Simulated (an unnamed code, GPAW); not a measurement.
## RbS3Br (model structure): second-harmonic generation and kin

How strongly does RbS3Br (model structure) double the frequency of light? The cell was made here by substitution or stacking, whether or not such a phase is known. It was built so: All Cl replaced by Br and O replaced by S in the R3m structure of RbClO3. The cell is first relaxed with the unnamed code.

Main program and level: GPAW 26.7.0; DFT, PBE, plane-wave PAW (GPAW data sets), scalar-relativistic, independent-particle second-harmonic generation.

Report form: the programs' logs are mostly left out.

### Step 1. The structure

It takes space group R3m (No. 160, trigonal). The conventional cell has a = 7.515 Å, b = 7.515 Å, c = 10.083 Å, α = 90.00°, β = 90.00°, γ = 120.00°. Nearest to Rb lie 9 S at 3.79 to 3.84 Å. Nearest to Br lie 3 S at 1.82 Å. S has 1 Br at 1.82 Å and 3 Rb at 3.79 to 3.84 Å nearest. All Cl replaced by Br and O replaced by S in the R3m structure of RbClO3. Farther neighbours and most contacts between anions are not listed.

### Step 2. Relaxation

Spectra hang on bond lengths, so the cell is first brought to its minimum.

This step: DFT, PBE, plane-wave PAW, default files, scalar-relativistic, relaxation (unnamed code).

input.yaml

```yaml
crystal:
  lattice:
    - [3.7577096194, 2.1695146603, 3.36088429]
    - [-3.7577096194, 2.1695146603, 3.36088429]
    - [0.0, -4.3390293206, 3.36088429]
  atoms:
    - { symbol: Rb, position: [0.0, 0.0, 0.0] }
    - { symbol: Br, position: [0.4668, 0.4668, 0.4668] }
    - { symbol: S, position: [0.1389, 0.5277, 0.5277] }
    - { symbol: S, position: [0.5277, 0.5277, 0.1389] }
    - { symbol: S, position: [0.5277, 0.1389, 0.5277] }
kpoints:
  mp_grid: { grid: [4, 4, 4] }
scf:
  occupations: { method: fermi_dirac, width: 0.05 }
hamiltonian:
  xc: pbe
output:
  forces: true
  stress: true
relax:
  f_tol: 0.02
  max_steps: 50
  cell: {}
```

The run is started by

```sh
$ dft run input.yaml --threads 1 --pin off --max-ram 4096MiB --backend cpu --events-out ev --progress --plain --runs-dir out
```

Elapsed: 86 s, on 1 thread of Arm Neoverse V2, shared host; peak memory 0.35 GiB.

Relaxation path (22 of 25):

```
step  energy less that of the first step (eV)  largest force component (eV/Å)  pressure (GPa)  volume (Å³)
   1                                   0.0000                         13.0441           22.22       164.40
   2                                  -4.8664                          2.1837            3.80       168.93
   3                                  -5.1916                          1.6585            1.61       171.96
   4                                  -5.3410                          0.8487            0.56       170.19
   6                                  -5.5360                          0.3241            1.16       148.71
   7                                  -5.5901                          0.2746            1.12       149.40
   8                                  -5.6573                          0.3804            0.63       154.90
   9                                  -5.9296                          1.5821            2.33       154.17
  10                                  -6.7002                          1.6524            5.12       152.43
  11                                  -7.1067                          1.9914            7.24       161.13
  12                                  -7.6964                          0.9233            0.54       181.97
  14                                  -7.9184                          0.1847           -0.05       192.17
  15                                  -7.9868                          0.1554           -0.11       189.82
  16                                  -8.0418                          0.1345           -0.15       189.16
  17                                  -8.1015                          0.1615           -0.33       186.53
  18                                  -8.1604                          0.1138           -0.28       182.70
  19                                  -8.1079                          0.5964            0.54       176.58
  20                                  -8.1754                          0.0589           -0.04       178.47
  22                                  -8.1893                          0.0317            0.13       174.34
  23                                  -8.1899                          0.0132            0.05       175.26
  24                                  -8.1900                          0.0010            0.00       175.78
 25*                                  -8.1904                          0.0014            0.00       175.78
```

Relaxation steps marked * repeat the geometry before them on a plane-wave basis chosen anew for their cell, so energy and pressure can jump there. Other such steps can lie between the rows shown. Relaxation step 19 was tried and not accepted.

Forces are held to the 6 operations that the run works with; a distortion that breaks them can't arise in this run.

```
conventional cell, symmetrised  before   after  change
                         a (Å)   7.515   7.574  +0.8 %
                         b (Å)   7.515   7.574  +0.8 %
                         c (Å)  10.083  10.613  +5.3 %
              volume (Å³/atom)   32.88   35.16  +6.9 %
```

The atoms that moved most (Å, as changes of fractional coordinates times the final cell):

```
atom      dx      dy      dz  length
  S3  -1.251  -0.722   0.170   1.454
  S5   1.251  -0.722   0.170   1.454
  S4   0.000   1.444   0.170   1.454
 Br2   0.000   0.000  -1.058   1.058
 Rb1   0.000   0.000   0.547   0.547
```

The relaxed structure:

```xyz
5
Lattice="3.7872 2.1866 3.5378 -3.7872 2.1866 3.5378 0.0000 -4.3731 3.5378" Properties=species:S:1:pos:R:3 pbc="T T T"
Rb    0.0000    0.0000    0.5468
Br    0.0000    0.0000    3.8962
S    -2.7230   -1.5721    4.3956
S     0.0000    3.1442    4.3956
S     2.7230   -1.5721    4.3956
```

The relaxation ends with a largest force component of 0.0014 eV/Å and a pressure of 0.00 GPa.

### Step 3. Ground state

First the ground state: is it a metal or has it a gap?

This step: DFT, PBE, plane-wave PAW (GPAW data sets), scalar-relativistic, ground state (GPAW 26.7.0).

gs.py

```python
from ase import Atoms
from ase.dft.bandgap import bandgap
from gpaw import GPAW, PW, FermiDirac

atoms = Atoms(['Rb', 'Br', 'S', 'S', 'S'],
              cell=[[3.787218155292, 2.186551421421, 3.537795327110],
                    [-3.787218155292, 2.186551421421, 3.537795327110],
                    [0.000000000000, -4.373102842892, 3.537795327079]],
              scaled_positions=[[0.051516545600, 0.051516545600, 0.051516545600],
                                [0.367106086600, 0.367106086600, 0.367106086600],
                                [0.934831686500, 0.653822840600, 0.653822840600],
                                [0.653822840600, 0.653822840600, 0.934831686500],
                                [0.653822840600, 0.934831686500, 0.653822840600]],
              pbc=[True, True, True])
atoms.calc = GPAW(mode=PW(450), xc='PBE', kpts={'size': (4, 4, 4), 'gamma': True},
                  occupations=FermiDirac(0.05), maxiter=150, txt='gs.txt')
print('energy (eV)', atoms.get_potential_energy())
print('Fermi level (eV)', atoms.calc.get_fermi_level())
print('valence electrons', atoms.calc.get_number_of_electrons())
print('gap (eV)', bandgap(atoms.calc, output=None)[0])
print('direct gap (eV)', bandgap(atoms.calc, direct=True, output=None)[0])
atoms.calc.write('gs.gpw')
```

The run is started by

```sh
$ OMP_NUM_THREADS=1 python gs.py
```

This step gave:

| Property | Result |
| --- | --- |
| energy | -16.31 eV |
| Fermi energy | 1.812 eV |
| gap on the k-mesh | 1.545 eV |
| direct gap on the mesh | 1.638 eV |
| electrons | 34 |

There is a gap, 1.54 eV on this mesh (points off the mesh can give less).

### Step 4. Momentum matrix elements

Second-order sums need momentum matrix elements between all pairs of bands on a mesh that isn't folded by the point group.

This step: DFT, PBE, plane-wave PAW (GPAW data sets), scalar-relativistic, bands at fixed density, momentum matrix elements (GPAW 26.7.0).

nlo.py

```python
from ase.dft.bandgap import bandgap
from gpaw import GPAW, FermiDirac
from gpaw.nlopt.matrixel import make_nlodata

calc = GPAW('gs.gpw').fixed_density(kpts={'size': (4, 4, 4), 'gamma': False}, nbands=42, convergence={'bands': 36},
                                    occupations=FermiDirac(0.001), symmetry={'point_group': False, 'time_reversal': True}, txt='nlo.txt')
print('gap (eV)', bandgap(calc, output=None)[0])
print('direct gap (eV)', bandgap(calc, direct=True, output=None)[0])
print('top band over the Fermi level (eV)', min(calc.get_eigenvalues(kpt=k)[35] for k in range(len(calc.get_ibz_k_points()))) - calc.get_fermi_level())
calc.write('nlo.gpw', mode='all')
make_nlodata('nlo.gpw', ni=5, nf=36).write('mml.npz')
```

The run is started by

```sh
$ OMP_NUM_THREADS=1 python nlo.py
```

Read-outs, printed or worked out from the files:

```
direct gap on the mesh : 1.683 eV
```

### Step 5. Second-harmonic generation

The second-order response, which needs sums over three bands.

This step: DFT, PBE, plane-wave PAW (GPAW data sets), scalar-relativistic, independent-particle second-harmonic generation (GPAW 26.7.0).

shg.py

```python
import numpy as np
from gpaw.mpi import world
from gpaw.nlopt.basic import NLOData
from gpaw.nlopt.shg import get_shg

nlodata = NLOData.load('mml.npz', comm=world)
w = np.linspace(0.05, 6, 121)
for pol in ['xxy', 'xxz', 'zxx', 'zzz']:
    x = get_shg(nlodata, freqs=w, eta=0.1, pol=pol, eshift=0, gauge='lg', out_name=f'shg_{pol}.npy')
    np.savetxt(f'shg_{pol}.txt', np.c_[w, x[1].real * 1e12, x[1].imag * 1e12], fmt='%.5g', header='eV, Re and Im chi(2) in pm/V')
```

The run is started by

```sh
$ OMP_NUM_THREADS=1 python shg.py
```

Read-outs, printed or worked out from the files:

- largest chi(2) component at low energy: 165.9 pm/V
- largest chi(2) at a resonance: 776.9 pm/V

Sum at mesh points, not converged in k. |χ(2)(−2ω;ω,ω)| against pump photon energy:

```
pump photon energy (eV)  xxy (pm/V)  xxz (pm/V)  zxx (pm/V)  zzz (pm/V)
                   0.25         173        35.6        33.9        14.8
                   0.50         202        41.7        39.4        19.4
                   0.75         281        58.5        54.3        36.7
                   1.00         325        59.4        49.0        42.1
                   1.25         341        98.4        72.1        18.3
                   1.50         390        76.2         125        6.06
                   1.75         648         121        91.0        21.4
                   2.00         723         124         123        17.7
                   2.25         521        97.0         157        20.0
                   2.50         337        73.1        94.4        12.0
                   2.75         468        49.1        69.8        16.6
                   3.00         546        72.6         116        45.6
                   3.25         750         147         153        75.3
                   3.50         304         139         225         101
                   3.75         662        56.7         142        14.7
                   4.00         400        64.9        40.1        17.0
                   4.25         144        72.8        28.2        37.4
                   4.50        58.9        24.0        9.79        23.4
                   4.75        19.1        7.68        25.4        11.2
                   5.00        17.1        10.4        31.9        26.4
                   5.25        49.0        12.9        18.6        11.3
                   5.50        81.5        5.37        41.7        19.2
                   5.75        31.7        5.89        42.2        3.40
                   6.00        25.6        5.41        24.5        16.0
```

### Step 6. Velocity gauge

The velocity gauge, for one component; compare its broadening with the earlier run's before reading heights.

shg.py

```python
import numpy as np
from gpaw.mpi import world
from gpaw.nlopt.basic import NLOData
from gpaw.nlopt.shg import get_shg

nlodata = NLOData.load('mml.npz', comm=world)
w = np.linspace(0.05, 6, 121)
for pol in ['xxy']:
    x = get_shg(nlodata, freqs=w, eta=0.1, pol=pol, eshift=0, gauge='vg', out_name=f'shg_{pol}.npy')
    np.savetxt(f'shg_{pol}.txt', np.c_[w, x[1].real * 1e12, x[1].imag * 1e12], fmt='%.5g', header='eV, Re and Im chi(2) in pm/V')
```

The run is started by

```sh
$ OMP_NUM_THREADS=1 python shg.py
```

Sum at mesh points, not converged in k. Table of |χ(2)(−2ω;ω,ω)|, xxy by pump photon energy:

pump photon energy (eV), |χ(2)(−2ω;ω,ω)|, xxy (pm/V) and a bar:
```
     0.25        173 ######
     0.50        202 ########
     0.75        281 ###########
     1.00        325 #############
     1.25        341 #############
     1.50        390 ###############
     1.75        648 ##########################
     2.00        723 #############################
     2.25        521 #####################
     2.50        337 #############
     2.75        468 ##################
     3.00        546 ######################
     3.25        750 ##############################
     3.50        304 ############
     3.75        662 ##########################
     4.00        400 ################
     4.25        144 #####
     4.50         59 ##
     4.75         19 
     5.00         17 
     5.25         49 #
     5.50         81 ###
     5.75         32 #
     6.00         26
```

The low-energy χ(2) xxy stays at 166 pm/V.

### Step 7. Results

```
largest chi(2) component at low energy (second-harmonic generation, xxy) : 166 pm/V
largest chi(2) component at low energy (velocity gauge, xxy)             : 166 pm/V
```

χ(2) at low energy, read on the largest component that both runs hold, changes by under 1 % in “velocity gauge”. The largest component at low energy is 166 pm/V; the highest resonance of the components run reaches 777 pm/V on the program's fine grid, a height that hangs on mesh and broadening. The velocity gauge needs far more bands than the length gauge, so a difference between the two shows the truncation of the band sum. Heights and fine structure depend on the k-mesh and the broadening typed. These are independent-particle sums without local fields or excitons, and a gap that is too small makes χ(2) too large. Second-order sums converge slowly in k, and this mesh is coarse, so single components can be off by a large factor. Besides steps told in other documents, this task had 1 run with a known fault of program or setting; those not told in a step above aren't shown.

[Machine, clock and banner lines and Python warnings are left out of the logs.]

[Logs are printed without paths, hosts, clocks, repeated set-up lines and the standing remarks that a program may print on its own settings, such as how far it seeks lower states.]

[Hosts, paths, dates, database ids (printed as entryN), source tags and the programs' standing remarks are cut or masked in the printed files.]
